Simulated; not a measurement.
Entries from a set of simulations; values are calculated unless marked as measured.

## Lattice dynamics of PbF2 (Fluorocronite, Fm-3m)

It takes space group Fm-3m (No. 225, cubic). The conventional cell has a = 6.001 Å, b = 6.001 Å, c = 6.001 Å, α = 90.00°, β = 90.00°, γ = 90.00°. Pb has 8 F at 2.60 Å nearest. Nearest to F lie 4 Pb at 2.60 Å. Farther neighbours and most contacts between anions are not listed.

```
Pb F
1.0
     0.00000    3.00036    3.00036
     3.00036    0.00000    3.00036
     3.00036    3.00036    0.00000
Pb F
1 2
Direct
  0.00000 0.00000 0.00000
  0.25000 0.25000 0.25000
  0.75000 0.75000 0.75000
```

```yaml
method: DFT PBE, scalar-relativistic, plane waves, PAW
program: unnamed code
settings_of_one_run: cutoff 420 eV, 6×6×6 k-mesh, fixed occupations
cost: 3 runs, 11 s in all on 4 threads of Arm Neoverse V1, shared host (the runs of this entry)
notes: The database entry behind the starting cell differs from later determinations by our own check (0.1 to 0.3 % short, probably kX units). Spin-orbit coupling is left out, which can matter for the heavy elements here. With the macroscopic field of the longitudinal modes the top of the zone-centre spectrum lies at 309 cm⁻¹, against 236 cm⁻¹ without it. These are harmonic frequencies at zero temperature: anharmonic shifts, linewidths and thermal expansion are left out.
space_group_after_relaxation_within_0p01_a: Fm-3m
volume_per_atom: 18.0 Å³
gap_on_the_k_mesh: 4.43 eV
highest_optical_mode_at_the_zone_centre_no_lo_to_term: 236 cm⁻¹
top_of_the_zone_centre_spectrum_with_the_field: 309 cm⁻¹
lowest_optical_zone_centre_mode: 94.2 cm⁻¹
mean_high_frequency_dielectric_constant: 3.29
mean_static_dielectric_constant: 35.4
largest_born_charge_third_of_the_trace: 3.17 e
imaginary_modes_at_gamma_the_only_wavevector_solved: none
```

The structure is stable against zone-centre distortions, since no mode there is imaginary; other wavevectors were not solved, so zone-boundary instabilities are untested. Without the field, the optical modes at Γ span 94 to 236 cm⁻¹.

[Logs are printed without paths, hosts, clocks, repeated set-up lines and the standing remarks that a program may print on its own settings, such as how far it seeks lower states.]

[Hosts, paths, dates, database ids (printed as entryN), source tags and the programs' standing remarks are cut or masked in the printed files.]
